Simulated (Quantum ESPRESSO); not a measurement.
# Bands by layer and vacuum level of the (100) face of LiPb (slab Li4Pb3), part 3 of 3

Wanted: the bands by layer, the work function or ionisation potential, and valence spectra of the (100) face of LiPb (slab Li4Pb3).

Quantum ESPRESSO 7.5; DFT, PBEsol, plane waves, ultrasoft GBRV pseudopotentials, scalar-relativistic (the session's first sound run).

So far, work function, upper face (eV): step 5 (planar potential and vacuum level) 2.84; step 9 (with spin–orbit coupling: planar potential) 2.72.

## (12) With LDA: planar potential (continued)

From the Fermi level. Planar mean, electrostatic potential against z:

```tsv
z (Å)	planar mean, electrostatic potential (eV)
0.0	2.94
0.5	2.94
1.0	2.94
1.5	2.94
2.0	2.93
2.5	2.93
3.0	2.93
3.5	2.92
4.0	2.89
4.5	2.82
5.0	2.64
5.5	2.24
6.0	1.33
6.5	-0.547
7.0	-1.45
7.5	-3.56
8.0	-10.8
8.5	-12.2
9.0	-5.11
9.5	-0.541
10.0	-0.825
10.5	-0.495
11.0	-3.07
11.5	-10.8
12.0	-12.0
12.5	-4.93
13.0	-0.452
13.5	-0.821
14.0	-0.578
14.5	-3.23
15.0	-10.9
15.5	-12.1
16.0	-5.22
16.5	-1.59
17.0	-0.901
17.5	0.962
18.0	2.07
18.5	2.57
19.0	2.79
19.5	2.88
20.0	2.91
20.5	2.93
21.0	2.93
21.5	2.93
22.0	2.94
22.5	2.94
23.0	2.94
23.5	2.94
```

## (13) With LDA

bands.in

```
&control
  calculation = 'bands'
  prefix = 'pes'
  outdir = './tmp'
  pseudo_dir = './pp'
  verbosity = 'high'
/
&system
  ibrav = 0
  nat = 7
  ntyp = 2
  ecutwfc = 40.0
  ecutrho = 200.0
  occupations = 'smearing'
  nbnd = 37
  smearing = 'fd'
  degauss = 0.00367
/
&electrons
  conv_thr = 4.2e-08
  mixing_beta = 0.3
  electron_maxstep = 120
  mixing_mode = 'local-TF'
  diago_full_acc = .true.
/
ATOMIC_SPECIES
Li 6.9400 li_lda_v1.4.uspp.F.UPF
Pb 207.2000 pb_lda_v1.uspp.F.UPF
CELL_PARAMETERS angstrom
 3.541842850 0.000000000 0.000000000
 0.000000000 3.541842850 0.000000000
 0.000000000 0.000000000 23.625529810
ATOMIC_POSITIONS crystal
Li 0.500000000 0.500000000 0.711493410
Pb 1.000000000 1.000000000 0.647593950
Li 0.500000000 0.500000000 0.574957960
Pb 1.000000000 1.000000000 0.500000000
Li 0.500000000 0.500000000 0.425042040
Pb 1.000000000 1.000000000 0.352406050
Li 0.500000000 0.500000000 0.288506590
K_POINTS crystal
48
 0.50000000 0.50000000 0.00000000 1
 0.47500000 0.47500000 0.00000000 1
 0.45000000 0.45000000 0.00000000 1
 0.42500000 0.42500000 0.00000000 1
 0.40000000 0.40000000 0.00000000 1
 0.37500000 0.37500000 0.00000000 1
 ! [... 40 more points ...]
 0.50000000 0.42857143 0.00000000 1
 0.50000000 0.46428571 0.00000000 1
```

Command:

```sh
> OMP_NUM_THREADS=1 mpirun -n 4 pw.x -nk 4 -in bands.in > bands.out
```

It took 2.1 min on 4 MPI ranks of Intel Xeon Platinum 8488C (Sapphire Rapids), shared host.

A(k,E), total over k along the path and E. Zero: Fermi level.

Values in eV⁻¹, 12 rows by 16 columns, each cell a mean:
```
5.1 3.2 0.9 1.1 1.3 3.0 4.5 4.0 2.0 1.2 1.6 1.1 2.7 3.3 4.0 4.9
1.2 0.2 0.9 0.6 2.6 4.2 1.8 2.3 1.3 1.1 1.0 2.2 2.1 0.7 0.3 1.2
0.1 0.9 0.2 2.3 3.5 1.7 1.1 1.8 1.3 0.8 0.7 0.1 0.1 1.3 1.0 0.1
1.1 0.5 2.5 3.3 2.5 1.0 0.9 1.0 2.4 0.5 0.1 0.2 0.9 2.0 1.3 1.1
2.0 3.0 3.6 2.8 0.4 0.1 0.2 0.2 0.8 1.5 1.0 0.9 0.3 0.6 2.2 2.1
2.2 3.4 2.5 0.7 0.8 1.1 1.1 1.1 1.1 1.9 0.8 1.0 1.1 1.3 2.1 2.2
2.2 0.8 0.1 0.6 1.1 0.5 0.1 0.3 0.9 1.8 2.5 1.2 1.4 1.7 1.9 1.9
0.1 0.0 0.0 0.0 0.1 0.6 1.0 0.9 0.2 0.1 1.2 2.1 1.8 0.9 0.1 0.1
0.0 0.0 0.0 0.0 0.0 0.0 0.0 0.0 0.0 0.0 0.0 0.1 0.0 0.0 0.0 0.0
0.1 0.0 0.0 0.0 0.0 0.0 0.0 0.0 0.0 0.0 0.0 0.0 0.0 0.0 0.0 0.1
1.8 0.8 0.0 0.0 0.0 0.0 0.0 0.0 0.0 0.0 0.0 0.0 0.0 0.1 1.0 1.8
1.4 1.6 1.2 0.1 0.0 0.0 0.0 0.0 0.0 0.0 0.3 0.9 1.0 1.4 1.7 1.4
```
Columns: k along the path (Å⁻¹) from 0 to 3.03; rows upwards: E (eV) from -7.7 to 3.07.

Peaks of A(k,E) at the labelled points: for each region the eleven nearest the zero at most, each over 6 % of that point's highest, and the highest may be left out; weight and spread sum the levels within three half widths or 0.3 eV, so near peaks share levels. Peaks of the spectral function, the first 40 of 81 rows:

```tsv
point	weight on	E (eV)	A (1/eV)	weight near the peak	rms spread of levels (eV)
M	total	-7.24	6.438	1	0
M	total	-6.72	6.386	1	0
M	total	-6.1	6.416	1	0
M	total	-2.62	12.39	2	0
M	total	-2.08	12.65	2	0
M	total	-1.16	12.72	2	0
M	total	0.04	6.214	1	0
M	total	1.86	6.359	1	0
M	total	2.38	11.82	3	0.069
M	total	2.5	8.379	5	0.165
M	total	2.74	13.2	3	0.106
M	top	-7.24	1.22	0.187	0
M	top	-6.72	2.759	0.436	0
M	top	-6.1	1.702	0.264	0
M	top	-2.62	2.639	0.422	0
M	top	-2.08	5.204	0.827	0
M	top	-1.16	3.027	0.475	0
M	top	0.04	1.114	0.178	0
M	top	1.86	2.114	0.334	0
M	top	2.38	4.096	0.843	0.054
M	top	2.74	3.229	0.623	0.092
M	middle	-7.24	3.847	0.603	0
M	middle	-6.72	0.608	0.088	0
M	middle	-6.1	2.905	0.455	0
M	middle	-2.62	6.726	1.094	0
M	middle	-2.08	1.729	0.263	0
M	middle	-1.16	6.562	1.034	0
M	middle	0.04	3.798	0.613	0
M	middle	1.86	1.707	0.264	0
M	middle	2.36	3.373	1.204	0.076
M	middle	2.52	5.03	2.169	0.153
M	middle	2.74	6.363	1.683	0.111
Γ	total	-3.4	6.354	1	0
Γ	total	-2.06	6.276	1	0
Γ	total	-0.44	6.264	1	0
Γ	total	0.96	6.401	1	0
Γ	total	1.86	6.429	1	0
Γ	total	2.36	12.56	2	0
Γ	total	2.78	8.545	3	0.056
Γ	total	2.88	13.82	3	0.056
```

Levels are drawn here with a half width of 0.05 eV, so heights of A(k,E) don't compare between steps with other widths.

## (14) Summary of results

| Quantity | Value |
| --- | --- |
| work function | 2.84 eV |
| states held at the top | 2.29 eV at X (47 % on each face) |

In words: The Fermi level of the (100) face of LiPb (slab Li4Pb3) lies 2.84 eV below the vacuum. 1 level of weight over 0.3 between −3.0 and 3.0 eV at the labelled points keeps to the outer layers (over 36 % in the top region, under 6 % in the middle), as surface states do (in so thin a slab a quantum-well level with a node in the middle can look the same); it lies at 2.29 eV (X), an empty state that only inverse or two-photon photoemission would see. At 21.2 eV the valence spectrum has its highest listed peaks within 10.8 eV at 0.4 eV (Pb 6p), 0.8 eV (Pb 6p), 2.1 eV (Pb 6p), 2.6 eV (Pb 6p) and 2.9 eV (Pb 6p). At 1486.7 eV the valence spectrum has its highest listed peaks within 13 eV at 0.8 eV (Pb 6p), 2.1 eV (Pb 6p), 7.6 eV (Pb 6s), 8.2 eV (Pb 6s) and 8.6 eV (Pb 6s), and the deeper Pb 5d line at 16.6 eV is higher still (without the spin–orbit splitting that a measurement shows). The shell named is the one with most of the intensity, cross sections included, not always the one with most states there. Semilocal functionals put filled localised shells such as Pb 5d too near the top of the filled states. Small or evenly spaced maxima in the DOS and spectra can be ripples of the k-mesh or the slab's few quantum-well levels. The slab's own atoms span 10.0 Å, so bulk bands appear as a few quantum-well levels, and states of the two faces can mix.

[Logs are printed without paths, hosts, clocks, repeated set-up lines and the standing remarks that a program may print on its own settings, such as how far it seeks lower states.]

[Hosts, paths, dates, database ids (printed as entryN), source tags and the programs' standing remarks are cut or masked in the printed files.]

[Maps of the electrostatic potential energy from the unnamed code leave out the sawtooth potential of an applied field or a dipole correction, so their vacuum need not be flat; work functions include it.]
